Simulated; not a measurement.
# Charge state −2 of O_i (4-fold void) in SnO2 (P4_2/mnm)

Aim: the structure, spin and electronic states of O_i (4-fold void) in SnO2 (P4_2/mnm) with charge −2. The model is a cell of 72 host atoms with 1 O put in.

Main program and level: unnamed code; plane-wave PAW DFT, PBEsol; relaxation and single points of a defect supercell at fixed charge in a uniform background.

### 1. Starting point

The cell holds 73 atoms: 24 Sn and 49 O. Its edges and angles: a = 9.537 Å, b = 9.538 Å, c = 9.634 Å, α = 90.0°, β = 90.0°, γ = 90.0°. It derives from SnO2 (space group P4_2/mnm). Nearest the centre at fractional (0.250, 0.000, 0.727): O73 at 0.00 Å, O15 at 1.82 Å, O36 at 1.82 Å, O35 at 2.01 Å, O16 at 2.01 Å, Sn14 at 2.45 Å, Sn50 at 2.45 Å, Sn31 at 2.60 Å. The cell carries charge −2.

As a file:

```xyz
73
Lattice="9.5366 0.0000 0.0000 0.0000 9.5379 0.0000 0.0000 0.0000 9.6341" Properties=species:S:1:pos:R:3 pbc="T T T"
Sn    2.3841    2.3845    1.6057
Sn    0.0000    0.0000    0.0000
O     1.4603    1.4609    0.0000
O     3.8444    0.9235    1.6057
O     0.9239    3.8454    1.6057
O     3.3080    3.3080    0.0000
Sn    2.3841    2.3845    4.8171
Sn    0.0000    0.0000    3.2114
O     1.4603    1.4609    3.2114
O     3.8444    0.9235    4.8171
O     0.9239    3.8454    4.8171
O     3.3080    3.3080    3.2114
Sn    2.3841    2.3845    8.0284
Sn    0.0000    0.0000    6.4228
O     1.4603    1.4609    6.4228
O     3.8444    0.9235    8.0284
O     0.9239    3.8454    8.0284
O     3.3080    3.3080    6.4228
Sn    2.3841    7.1534    1.6057
Sn    0.0000    4.7689    0.0000
O     1.4603    6.2299    0.0000
O     3.8444    5.6925    1.6057
O     0.9239    8.6143    1.6057
O     3.3080    8.0770    0.0000
Sn    2.3841    7.1534    4.8171
Sn    0.0000    4.7689    3.2114
O     1.4603    6.2299    3.2114
O     3.8444    5.6925    4.8171
O     0.9239    8.6143    4.8171
O     3.3080    8.0770    3.2114
Sn    2.3841    7.1534    8.0284
Sn    0.0000    4.7689    6.4228
O     1.4603    6.2299    6.4228
O     3.8444    5.6925    8.0284
O     0.9239    8.6143    8.0284
O     3.3080    8.0770    6.4228
Sn    7.1524    2.3845    1.6057
Sn    4.7683    0.0000    0.0000
O     6.2286    1.4609    0.0000
O     8.6127    0.9235    1.6057
O     5.6921    3.8454    1.6057
O     8.0763    3.3080    0.0000
Sn    7.1524    2.3845    4.8171
Sn    4.7683    0.0000    3.2114
O     6.2286    1.4609    3.2114
O     8.6127    0.9235    4.8171
O     5.6921    3.8454    4.8171
O     8.0763    3.3080    3.2114
Sn    7.1524    2.3845    8.0284
Sn    4.7683    0.0000    6.4228
O     6.2286    1.4609    6.4228
O     8.6127    0.9235    8.0284
O     5.6921    3.8454    8.0284
O     8.0763    3.3080    6.4228
Sn    7.1524    7.1534    1.6057
Sn    4.7683    4.7689    0.0000
O     6.2286    6.2299    0.0000
O     8.6127    5.6925    1.6057
O     5.6921    8.6143    1.6057
O     8.0763    8.0770    0.0000
Sn    7.1524    7.1534    4.8171
Sn    4.7683    4.7689    3.2114
O     6.2286    6.2299    3.2114
O     8.6127    5.6925    4.8171
O     5.6921    8.6143    4.8171
O     8.0763    8.0770    3.2114
Sn    7.1524    7.1534    8.0284
Sn    4.7683    4.7689    6.4228
O     6.2286    6.2299    6.4228
O     8.6127    5.6925    8.0284
O     5.6921    8.6143    8.0284
O     8.0763    8.0770    6.4228
O     2.3841    0.0000    7.0045
```

The host's dielectric constants go in as inputs: (4.60, 4.60, 4.91) for the electrons alone, (13.48, 13.48, 10.41) with the ions, from a response run on this crystal (DFPT, PBEsol) at that run's own cell.

The cell's shortest repeat is 9.5 Å.

### 2. Geometry, PBEsol

Each atom starts 0.05 Å or so off its site in a random direction: a symmetric start keeps its symmetry, and would miss off-centre moves and Jahn–Teller distortions. Forces are taken at one point at (¼, ¼, ¼). The cell holds 2 electrons more than the neutral one, with a uniform background that keeps it neutral on the whole.

The input, qm2.relax/input.yaml:

```yaml
crystal:
  lattice:
    - [4.76829321, 0.0, 0.0]
    - [0.0, 4.76893569, 0.0]
    - [0.0, 0.0, 3.21137958]
  atoms:
    - { symbol: Sn, position: [0.5, 0.5, 0.5] }
    - { symbol: Sn, position: [0.0, 0.0, 0.0] }
    - { symbol: O, position: [0.3062512, 0.30634092, 0.0] }
    - { symbol: O, position: [0.8062512, 0.19365908, 0.5] }
    - { symbol: O, position: [0.1937488, 0.80634092, 0.5] }
    - { symbol: O, position: [0.6937488, 0.69365908, 0.0] }
  supercell: [2, 2, 3]
  defects: [{ interstitial: { symbol: O, position: [0.25, 0.0, 0.727055] } }]
total_charge: -2
basis:
  ecutwfc: 420
  xc_grid: 2
hamiltonian:
  xc: pbesol
  pseudopotentials: { kind: paw, paw: { folder: soft_1 }, xc_functional: pbe }
kpoints:
  mp_grid: { grid: [1, 1, 1], shift: [0.25, 0.25, 0.25] }
scf:
  occupations: { method: fixed }
  max_iter: 60
output:
  forces: true
  charged_corrections: { epsilon: [4.6, 4.6, 4.91], static_epsilon: [13.48, 13.48, 10.41] }
relax:
  f_tol: 0.02
  max_steps: 80
  random_displacement: { amplitude: 0.05, seed: 637 }
checkpoint:
  write: "../qm2.relax.run"
  compress: false
  write_wavefunctions: true
  write_every: 100000
```

On the command line:

```
> dft run input.yaml --threads 4 --pin off --max-ram 15073MiB --backend cpu --events-out ev --progress --plain --runs-dir out
```

Numbers of over 12 decimals in the logs are rounded to 6 here.

The log of the run:

```text
[... repeated set-up lines and file paths are left out, and long positions are rounded to six places ...]
Engine: dft, aarch64-unknown-linux-gnu
Pseudopotentials: kind: paw
Pseudopotential: Sn, paw, valence charge 14, recommended cutoff 420 eV (normal), soft_1/Sn.paw
Pseudopotential: O, paw, valence charge 6, recommended cutoff 420 eV (normal), soft_1/O.paw
Functional definition: PBEsol
  exchange = pbesol_x
  correlation = pbesol_c
Crystal: 73 atoms, lattice volume = 876.309 Å³
Basis set: ecut = 420 eV, 17113 PW (Γ), exchange–correlation on 128×128×144 points (8 copies of the dense FFT grid, shifted against one another)
Bands: 389, of which v1, the nominal top of the filled ones, is band 316 counted from 1 (315 counted from 0)
Symmetry: 1 space group operations
k-points: 1
Non-local potential: Sn, projectors of the file, l = 0: 2, l = 1: 2, l = 2: 2, l = 3: 1
Non-local potential: O, projectors of the file, l = 0: 2, l = 1: 2, l = 2: 1
PAW form: soft (Blöchl's): semilocal exchange-correlation on the pseudo side does not see the compensation charge
PAW frozen core: Sn, regenerated for the run's functional, and the local potential with it (the file was generated under x = pbe(κ = 0.804, μ = 0.219515), c = pbe(β = 0.066725))
PAW frozen core: O, regenerated for the run's functional, and the local potential with it (the file was generated under x = pbe(κ = 0.804, μ = 0.219515), c = pbe(β = 0.066725))
PAW one-centre angular grid: Sn, 590 points (default); XC on 64 Gauss nodes
PAW one-centre angular grid: O, 110 points (default); XC on 64 Gauss nodes
Initial density: superposition of atomic densities (chi_scale 0.1, normalization cell, long waves kept (reshape's long-wave potential 0.28 eV rms))
Initial wavefunctions: pseudopotential atomic-orbital guess
Functional: x = pbesol(κ = 0.804, μ = 0.123457), c = pbesol(β = 0.046)
SCF iter   1: F=—  HF=-170254.041081 eV  |F-HF|=—  |Δ(HF+E_count)|=         —  Δρ=8.03e-2  dr2=7.66e1  ethr=3.10e-3  ⟨swp⟩=4.0  Hψ=1256  notcnv=0  defer=70
preconditioner: auto → Resta (q_TF=auto, 2.584 Å⁻¹)  ε∞=3.6  [insulator: Δε(μ)=0.119 eV  Ē_g=19.704 eV  n_scr=250 (ndim 8)  ℏωp=31.5 eV  f_vac=0.000  ε∞_Penn≈3.6]
SCF iter   2: F=—  HF=-170259.332436 eV  |F-HF|=—  |Δ(HF+E_count)|=    5.29e0  Δρ=8.47e-2  dr2=7.20e1  ethr=3.10e-3  ⟨swp⟩=3.0  Hψ=892  notcnv=0  defer=69
SCF iter   3: F=—  HF=-170248.048446 eV  |F-HF|=—  |Δ(HF+E_count)|=    1.13e1  Δρ=3.38e-2  dr2=5.48e0  ethr=3.10e-3  ⟨swp⟩=4.0  Hψ=629  notcnv=0  defer=71
SCF iter   4: F=—  HF=-170247.416611 eV  |F-HF|=—  |Δ(HF+E_count)|=   6.32e-1  Δρ=1.90e-2  dr2=2.15e0  ethr=8.66e-4  ⟨swp⟩=3.0  Hψ=623  notcnv=0  defer=70
SCF iter   5: F=—  HF=-170247.154526 eV  |F-HF|=—  |Δ(HF+E_count)|=   2.62e-1  Δρ=5.79e-3  dr2=3.00e-1  ethr=3.40e-4  ⟨swp⟩=3.0  Hψ=623  notcnv=0  defer=70
SCF iter   6: F=—  HF=-170247.125514 eV  |F-HF|=—  |Δ(HF+E_count)|=   2.90e-2  Δρ=2.25e-3  dr2=5.16e-2  ethr=4.75e-5  ⟨swp⟩=3.0  Hψ=519  notcnv=0  defer=71
SCF iter   7: F=—  HF=-170247.127147 eV  |F-HF|=—  |Δ(HF+E_count)|=   1.63e-3  Δρ=1.04e-3  dr2=8.46e-3  ethr=8.17e-6  ⟨swp⟩=3.0  Hψ=520  notcnv=0  defer=71
SCF iter   8: F=—  HF=-170247.127568 eV  |F-HF|=—  |Δ(HF+E_count)|=   4.20e-4  Δρ=5.42e-4  dr2=2.26e-3  ethr=1.34e-6  ⟨swp⟩=2.0  Hψ=620  notcnv=0  defer=71
SCF iter   9: F=—  HF=-170247.127450 eV  |F-HF|=—  |Δ(HF+E_count)|=   1.18e-4  Δρ=2.68e-4  dr2=5.63e-4  ethr=3.57e-7  ⟨swp⟩=2.0  Hψ=637  notcnv=0  defer=71
SCF iter  10: F=—  HF=-170247.127404 eV  |F-HF|=—  |Δ(HF+E_count)|=   4.61e-5  Δρ=6.52e-5  dr2=3.46e-5  ethr=8.91e-8  ⟨swp⟩=2.0  Hψ=516  notcnv=0  defer=71
SCF iter  11: F=-170247.127410 eV  HF=-170247.127409 eV  |F-HF|=1.41e-6  |Δ(HF+E_count)|=   4.96e-6  Δρ=2.39e-5  dr2=4.41e-6  ethr=1.58e-9  ⟨swp⟩=4.0  Hψ=1196  notcnv=0
SCF 1 converged in 11 iterations: F = -170247.127410 eV  dr2 = 4.41e-6
  greatest PAW one-centre occupation: 0.997 electrons in one spin orbital (limit 2), on the Sn atom at site 6 (counted from 0), in its partial waves of l = 2
relax step   1: F+E_penalty+E_count = -170247.12741009 eV  Δ(F+E_penalty+E_count) = +0.000e0 eV  max|allowed force component| = 6.251e0 eV/Å  Δτ_max = 0.0000 Å  (11 SCF iters, dr2 threshold 1.00e-5 eV, accepted)
[... the SCF cycles and remarks between the steps are left out from here to the last step ...]
relax step   2: F+E_penalty+E_count = -170250.03614126 eV  Δ(F+E_penalty+E_count) = -2.909e0 eV  max|allowed force component| = 3.061e0 eV/Å  Δτ_max = 0.1949 Å  (7 SCF iters, dr2 threshold 1.00e-4 eV, accepted)
relax step   3: F+E_penalty+E_count = -170251.15842421 eV  Δ(F+E_penalty+E_count) = -1.122e0 eV  max|allowed force component| = 6.438e-1 eV/Å  Δτ_max = 0.1949 Å  (7 SCF iters, dr2 threshold 1.00e-4 eV, accepted)
relax step   4: F+E_penalty+E_count = -170251.45203617 eV  Δ(F+E_penalty+E_count) = -2.936e-1 eV  max|allowed force component| = 1.735e-1 eV/Å  Δτ_max = 0.2000 Å  (8 SCF iters, dr2 threshold 2.59e-5 eV, accepted)
relax step   5: F+E_penalty+E_count = -170251.45974093 eV  Δ(F+E_penalty+E_count) = -7.705e-3 eV  max|allowed force component| = 1.698e-1 eV/Å  Δτ_max = 0.0177 Å  (6 SCF iters, dr2 threshold 1.88e-6 eV, accepted)
relax step   6: F+E_penalty+E_count = -170251.46881845 eV  Δ(F+E_penalty+E_count) = -9.078e-3 eV  max|allowed force component| = 1.772e-1 eV/Å  Δτ_max = 0.0300 Å  (7 SCF iters, dr2 threshold 2.09e-6 eV, accepted)
relax step   7: F+E_penalty+E_count = -170251.50590372 eV  Δ(F+E_penalty+E_count) = -3.709e-2 eV  max|allowed force component| = 5.517e-1 eV/Å  Δτ_max = 0.1572 Å  (6 SCF iters, dr2 threshold 3.01e-5 eV, accepted)
relax step   8: F+E_penalty+E_count = -170251.61521854 eV  Δ(F+E_penalty+E_count) = -1.093e-1 eV  max|allowed force component| = 9.037e-1 eV/Å  Δτ_max = 0.1949 Å  (6 SCF iters, dr2 threshold 1.00e-4 eV, accepted)
relax step   9: F+E_penalty+E_count = -170251.69120450 eV  Δ(F+E_penalty+E_count) = -7.599e-2 eV  max|allowed force component| = 1.293e0 eV/Å  Δτ_max = 0.1966 Å  (6 SCF iters, dr2 threshold 1.00e-4 eV, accepted)
relax step  10: F+E_penalty+E_count = -170251.62811594 eV  Δ(F+E_penalty+E_count) = +6.309e-2 eV  max|allowed force component| = 2.076e0 eV/Å  Δτ_max = 0.1926 Å  (7 SCF iters, dr2 threshold 1.00e-4 eV, rejected (line search))
relax step  11: F+E_penalty+E_count = -170251.83669591 eV  Δ(F+E_penalty+E_count) = -1.455e-1 eV  max|allowed force component| = 3.847e-1 eV/Å  Δτ_max = 0.0963 Å  (10 SCF iters, accepted)
relax step  12: F+E_penalty+E_count = -170251.87442335 eV  Δ(F+E_penalty+E_count) = -3.773e-2 eV  max|allowed force component| = 1.193e-1 eV/Å  Δτ_max = 0.0570 Å  (6 SCF iters, dr2 threshold 1.31e-5 eV, accepted)
relax step  13: F+E_penalty+E_count = -170251.88164169 eV  Δ(F+E_penalty+E_count) = -7.218e-3 eV  max|allowed force component| = 1.510e-1 eV/Å  Δτ_max = 0.1500 Å  (8 SCF iters, dr2 threshold 1.26e-6 eV, accepted)
relax step  14: F+E_penalty+E_count = -170251.91219683 eV  Δ(F+E_penalty+E_count) = -3.056e-2 eV  max|allowed force component| = 6.402e-1 eV/Å  Δτ_max = 0.1916 Å  (8 SCF iters, dr2 threshold 2.19e-6 eV, accepted)
relax step  15: F+E_penalty+E_count = -170251.90299696 eV  Δ(F+E_penalty+E_count) = +9.200e-3 eV  max|allowed force component| = 1.273e0 eV/Å  Δτ_max = 0.1788 Å  (6 SCF iters, dr2 threshold 1.00e-4 eV, rejected (line search))
relax step  16: F+E_penalty+E_count = -170251.99582456 eV  Δ(F+E_penalty+E_count) = -8.363e-2 eV  max|allowed force component| = 6.206e-1 eV/Å  Δτ_max = 0.0894 Å  (9 SCF iters, accepted)
relax step  17: F+E_penalty+E_count = -170252.06262998 eV  Δ(F+E_penalty+E_count) = -6.681e-2 eV  max|allowed force component| = 6.815e-1 eV/Å  Δτ_max = 0.0972 Å  (6 SCF iters, dr2 threshold 1.00e-4 eV, accepted)
relax step  18: F+E_penalty+E_count = -170252.16380607 eV  Δ(F+E_penalty+E_count) = -1.012e-1 eV  max|allowed force component| = 5.723e-1 eV/Å  Δτ_max = 0.1500 Å  (6 SCF iters, dr2 threshold 1.00e-4 eV, accepted)
relax step  19: F+E_penalty+E_count = -170252.17107881 eV  Δ(F+E_penalty+E_count) = -7.273e-3 eV  max|allowed force component| = 4.486e-1 eV/Å  Δτ_max = 0.0090 Å  (4 SCF iters, dr2 threshold 1.00e-4 eV, accepted)
relax step  20: F+E_penalty+E_count = -170252.20523319 eV  Δ(F+E_penalty+E_count) = -3.415e-2 eV  max|allowed force component| = 2.012e-1 eV/Å  Δτ_max = 0.0973 Å  (6 SCF iters, dr2 threshold 1.00e-4 eV, accepted)
relax step  21: F+E_penalty+E_count = -170252.21201435 eV  Δ(F+E_penalty+E_count) = -6.781e-3 eV  max|allowed force component| = 3.462e-2 eV/Å  Δτ_max = 0.0268 Å  (6 SCF iters, dr2 threshold 8.14e-6 eV, accepted)
SCF iter   1: F=—  HF=-170252.211030 eV  |F-HF|=—  |Δ(HF+E_count)|=         —  Δρ=5.28e-4  dr2=6.41e-4  ethr=2.13e-6  ⟨swp⟩=4.0  Hψ=870  notcnv=0  defer=71
SCF iter   2: F=—  HF=-170252.210948 eV  |F-HF|=—  |Δ(HF+E_count)|=   8.21e-5  Δρ=2.64e-4  dr2=1.75e-4  ethr=1.01e-7  ⟨swp⟩=2.0  Hψ=737  notcnv=0  defer=69
SCF iter   3: F=—  HF=-170252.210945 eV  |F-HF|=—  |Δ(HF+E_count)|=   3.44e-6  Δρ=1.28e-4  dr2=1.07e-4  ethr=2.77e-8  ⟨swp⟩=3.0  Hψ=637  notcnv=0  defer=69
SCF iter   4: F=—  HF=-170252.210946 eV  |F-HF|=—  |Δ(HF+E_count)|=   1.48e-6  Δρ=2.04e-5  dr2=3.27e-6  ethr=1.70e-8  ⟨swp⟩=2.0  Hψ=636  notcnv=0  defer=69
SCF iter   5: F=—  HF=-170252.212232 eV  |F-HF|=—  |Δ(HF+E_count)|=   1.29e-3  Δρ=1.06e-5  dr2=7.97e-7  ethr=5.18e-10  ⟨swp⟩=2.0  Hψ=636  notcnv=0  defer=69
SCF iter   6: F=-170252.212232 eV  HF=-170252.212231 eV  |F-HF|=2.31e-8  |Δ(HF+E_count)|=   9.66e-8  Δρ=3.40e-6  dr2=6.34e-8  ethr=1.58e-11  ⟨swp⟩=3.0  Hψ=1492  notcnv=0
SCF 22 converged in 6 iterations: F = -170252.212232 eV  dr2 = 6.34e-8
relax step  22: F+E_penalty+E_count = -170252.21223152 eV  Δ(F+E_penalty+E_count) = -2.172e-4 eV  max|allowed force component| = 1.152e-2 eV/Å  Δτ_max = 0.0053 Å  (6 SCF iters, accepted)
NSCF: frozen V_eff on 1 k-points
the band table was solved once a step of the walk had ended and its energy, with any forces and stress, was formed, with the checks that follow a solve (1631 applications of the Hamiltonian). They found nothing against the state; [...]
SCF converged after 6 iterations
Free energy (F): -170252.212232 eV
Harris-Foulkes:  -170252.212231 eV  (|F-HF|=2.31e-8)
Internal energy: -170252.212232 eV  (E = F + TS)
E sigma→0 (E₀):  -170252.212232 eV
Fermi energy:    11.314291 eV
--- Per-component energies (eV) ---
  E_band       = -1500.572557
  E_kinetic    = 12401.753621
  E_local      = -38431.597063  (includes V_loc(G=0)·N_el)
  E_nonlocal   = 6133.472163
  E_hartree    = 17410.016999
  E_xc         = -6464.372868
  E_vxc        = -6394.275319  (∫ρ·V_xc dr)
  E_paw        = -110903.390467  (= ΣΔE_a)
  E_vpaw       = -10030.006821  (= ΣTr[D̂ρ^β])
  E_aug_tail   = 0.047320  (compensation charges beyond the density's cutoff)
  E_ewald      = -50406.707194
  E_core_change = 8.565257  (= ΣΔE_core)
  E_smearing   = -0.000000  (= −TS)
  E_closure    = 0.000000  (closes the sum)
  E_deformation_potential = -35.264082  (in the stress; not in F)
  Σ components = -170252.212232   (vs F -170252.212232, Δ=0.00e0)
--- Forces (eV/Å), atoms counted from 1 ---
  atom   1  Sn     0.00257382     0.00221873    -0.00261221
  atom   2  Sn     0.00200698    -0.00189215    -0.00309542
  [... 10 atoms left out ...]
  atom  13  Sn     0.00070057    -0.00128527    -0.00185013
  atom  14  Sn     0.00472844    -0.00206009     0.00124222
  atom  15  O      0.00016146    -0.00428904    -0.00378250
  atom  16  O      0.00051820     0.00389805     0.00273411
  [... 12 atoms left out ...]
  atom  29  O     -0.00542661     0.00146764    -0.00539656
  [... 1 atom left out ...]
  atom  31  Sn     0.00672772     0.00234210    -0.00110682
  [... 3 atoms left out ...]
  atom  35  O     -0.00106313     0.00086215    -0.00524023
  atom  36  O     -0.00439240     0.00777563    -0.00764262
  [... 13 atoms left out ...]
  atom  50  Sn    -0.00869274    -0.00571435    -0.00123790
  [... 22 atoms left out ...]
  atom  73  O      0.00588911    -0.00267413     0.00731173
  max |Σ_I F_I| component: 3.12e-5 eV/Å
--- Charged-cell corrections in eV (Makov–Payne, q = -2.000 e, ε = [13.480, 13.480, 10.410]) ---
  F (periodic)     = -170252.212232  (uncorrected; the corrections below are reported, never added to it)
  E_corr1          = +0.685827  (monopole, q²α_M/2ε̄L, of the cell on which ε is isotropic)
  F Makov-Payne    = -170251.526404  (F + E_corr1; no measured alignment; for a localised charge, not one spread in a band: unchecked)
  no potential alignment in this run, which stands beside a crystal: run the host's input off dft write-host-input, and read the two finished runs by dft place-levels (neither reads a slab, a wire or a sheet, whose cell leaves a vacuum)
--- Band table (eV) ---
  k-point 0: bands = ["-12.6409", "-11.6875", "-11.6463", "-11.6333", [... 381 left out ...] "19.9584", "20.0430", "20.0702", "20.1436"]
--- Relaxed structure (22 steps of the walk, 20 accepted, 0 SCFs on fresh bases) ---
  F+E_penalty+E_count = -170252.21223152 eV   max|allowed force component| = 1.152e-2 eV/Å
  atoms:
    - { symbol: Sn, position: [0.248095, 0.249555, 0.167422] }
    - { symbol: Sn, position: [0.000513, -0.000166, -0.000681] }
    [... 10 atoms left out ...]
    - { symbol: Sn, position: [0.249369, 0.251647, 0.833655] }
    - { symbol: Sn, position: [0.001223, 0.000376, 0.664926] }
    - { symbol: O, position: [0.151234, 0.155871, 0.665067] }
    - { symbol: O, position: [0.401584, 0.096872, 0.832196] }
    [... 12 atoms left out ...]
    - { symbol: O, position: [0.082768, 0.897239, 0.493601] }
    [... 1 atom left out ...]
    - { symbol: Sn, position: [0.242859, 0.741342, 0.842629] }
    [... 3 atoms left out ...]
    - { symbol: O, position: [0.098250, 0.901551, 0.832689] }
    - { symbol: O, position: [0.398350, 0.811779, 0.712916] }
    [... 13 atoms left out ...]
    - { symbol: Sn, position: [0.506845, 0.009479, 0.667412] }
    [... 22 atoms left out ...]
    - { symbol: O, position: [0.307803, -0.099399, 0.622232] }
```

Wall time 5.9 min (4 threads of Arm Neoverse V2, shared host); peak memory 2.1 GiB; 23 min of CPU time.

Step by step:

| step | energy less that of the first step (eV) | largest force component (eV/Å) |
| --- | --- | --- |
| 1 | 0.0000 | 6.2505 |
| 2 | -2.9087 | 3.0608 |
| 3 | -4.0310 | 0.6438 |
| 4 | -4.3246 | 0.1735 |
| 5 | -4.3323 | 0.1698 |
| 6 | -4.3414 | 0.1772 |
| 7 | -4.3785 | 0.5517 |
| 8 | -4.4878 | 0.9037 |
| 9 | -4.5638 | 1.2931 |
| 10 | -4.5007 | 2.0764 |
| 11 | -4.7093 | 0.3847 |
| 12 | -4.7470 | 0.1193 |
| 13 | -4.7542 | 0.1510 |
| 14 | -4.7848 | 0.6402 |
| 15 | -4.7756 | 1.2731 |
| 16 | -4.8684 | 0.6206 |
| 17 | -4.9352 | 0.6815 |
| 18 | -5.0364 | 0.5723 |
| 19 | -5.0437 | 0.4486 |
| 20 | -5.0778 | 0.2012 |
| 21 | -5.0846 | 0.0346 |
| 22 | -5.0848 | 0.0115 |

Relaxation steps 10, 15 were tried and not accepted.

The atoms that moved most (Å, from the sites as typed, ahead of the random displacement, the mean shift of all atoms taken out):

| atom | dx | dy | dz | length |
| --- | --- | --- | --- | --- |
| O73 | 0.546 | -0.946 | -1.009 | 1.487 |
| O36 | 0.486 | -0.332 | 0.447 | 0.739 |
| O71 | 0.146 | 0.154 | 0.036 | 0.216 |
| O10 | 0.119 | 0.175 | -0.019 | 0.213 |
| O29 | -0.140 | -0.054 | -0.061 | 0.162 |
| O34 | -0.090 | -0.108 | 0.075 | 0.159 |
| Sn25 | -0.115 | -0.042 | -0.077 | 0.144 |
| Sn31 | -0.073 | -0.080 | 0.091 | 0.141 |

The largest force component ends at 0.0115 eV/Å, within the tolerance of 0.02 eV/Å. The energy fell by 5.08 eV, counted from the randomly displaced start.

Neighbours of O73 at the end:

| atom | distance (Å) |
| --- | --- |
| O36 | 1.492 |
| Sn25 | 2.051 |
| Sn50 | 2.207 |
| O29 | 2.478 |
| O10 | 2.585 |
| Sn31 | 2.683 |
| O33 | 2.793 |
| O35 | 2.847 |
| O30 | 2.848 |
| O15 | 2.886 |
| O16 | 2.898 |

Among the atoms that came to bonding distance: O36–O73 1.49 Å (from 1.82).

(Part 1 of 2 ends here.)

[Logs are printed without paths, hosts, clocks, repeated set-up lines and the standing remarks that a program may print on its own settings, such as how far it seeks lower states.]

[Hosts, paths, dates, database ids (printed as entryN), source tags and the programs' standing remarks are cut or masked in the printed files.]

[A defect's name tells the site on which it was built; relaxed atoms can leave that site.]

[For some hosts the program warned that the k-mesh of the response run may be too coarse for force constants and the static dielectric constant; such warnings are not shown here.]
